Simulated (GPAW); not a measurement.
An input for GPAW 26.7.0 (FeS2 (Pa-3)):

```python
import json
import numpy as np
from gpaw.mpi import world
from ase import Atoms
from gpaw import GPAW, PW, FermiDirac

atoms = Atoms(['Fe', 'Fe', 'Fe', 'Fe', 'S', 'S', 'S', 'S', 'S', 'S', 'S', 'S'],
    cell=[[5.4178000000, 0.0000000000, 0.0000000000],
      [0.0000000000, 5.4178000000, 0.0000000000],
      [0.0000000000, 0.0000000000, 5.4178000000]],
    scaled_positions=[[0.0000000000, 0.0000000000, 0.0000000000],
      [0.5000000000, 0.0000000000, 0.5000000000],
      [0.5000000000, 0.5000000000, 0.0000000000],
      [0.0000000000, 0.5000000000, 0.5000000000],
      [0.3848200000, 0.3848200000, 0.3848200000],
      [0.1151800000, 0.6151800000, 0.8848200000],
      [0.8848200000, 0.1151800000, 0.6151800000],
      [0.6151800000, 0.8848200000, 0.1151800000],
      [0.6151800000, 0.6151800000, 0.6151800000],
      [0.8848200000, 0.3848200000, 0.1151800000],
      [0.1151800000, 0.8848200000, 0.3848200000],
      [0.3848200000, 0.1151800000, 0.8848200000]],
    pbc=(True, True, True))
calc = GPAW(mode=PW(600),
    xc='PBE',
    kpts={'size': (4, 4, 4), 'gamma': True},
    occupations=FermiDirac(0.001),
    nbands=-12,
    convergence={'density': 1e-6, 'bands': -3},
    maxiter=100,
    txt='gs.txt')
atoms.calc = calc
res = {'energy': atoms.get_potential_energy()}
kpts = calc.get_ibz_k_points()
res['kpts'] = kpts
res['eigenvalues'] = [calc.get_eigenvalues(kpt=k) for k in range(len(kpts))]
res['n_electrons'] = calc.get_number_of_electrons()
calc.write('gs.gpw')

if world.rank == 0:
    with open('result.json', 'w') as f:
        json.dump(res, f, default=lambda x: x.tolist())
```

```sh
mpirun -n 8 gpaw python run.py
```

How long will it take on 8 MPI ranks of Intel Xeon Platinum 8259CL at 2.50GHz (Skylake/Cascade Lake), shared host, and how much memory?

It took 29 s; on shared hardware allow 15 s to 58 s. Peak host memory was 2.0 GiB.

[Paths, hosts, dates, memory and timing lines, banners, echoed tables and standing remarks are left out of the program output.]

[Logs are printed without paths, hosts, clocks, repeated set-up lines and the standing remarks that a program may print on its own settings, such as how far it seeks lower states.]

[Runs of the session that timed out or met a known fault of the program may be left out.]

[Hosts, paths, dates, database ids (printed as entryN), source tags and the programs' standing remarks are cut or masked in the printed files.]
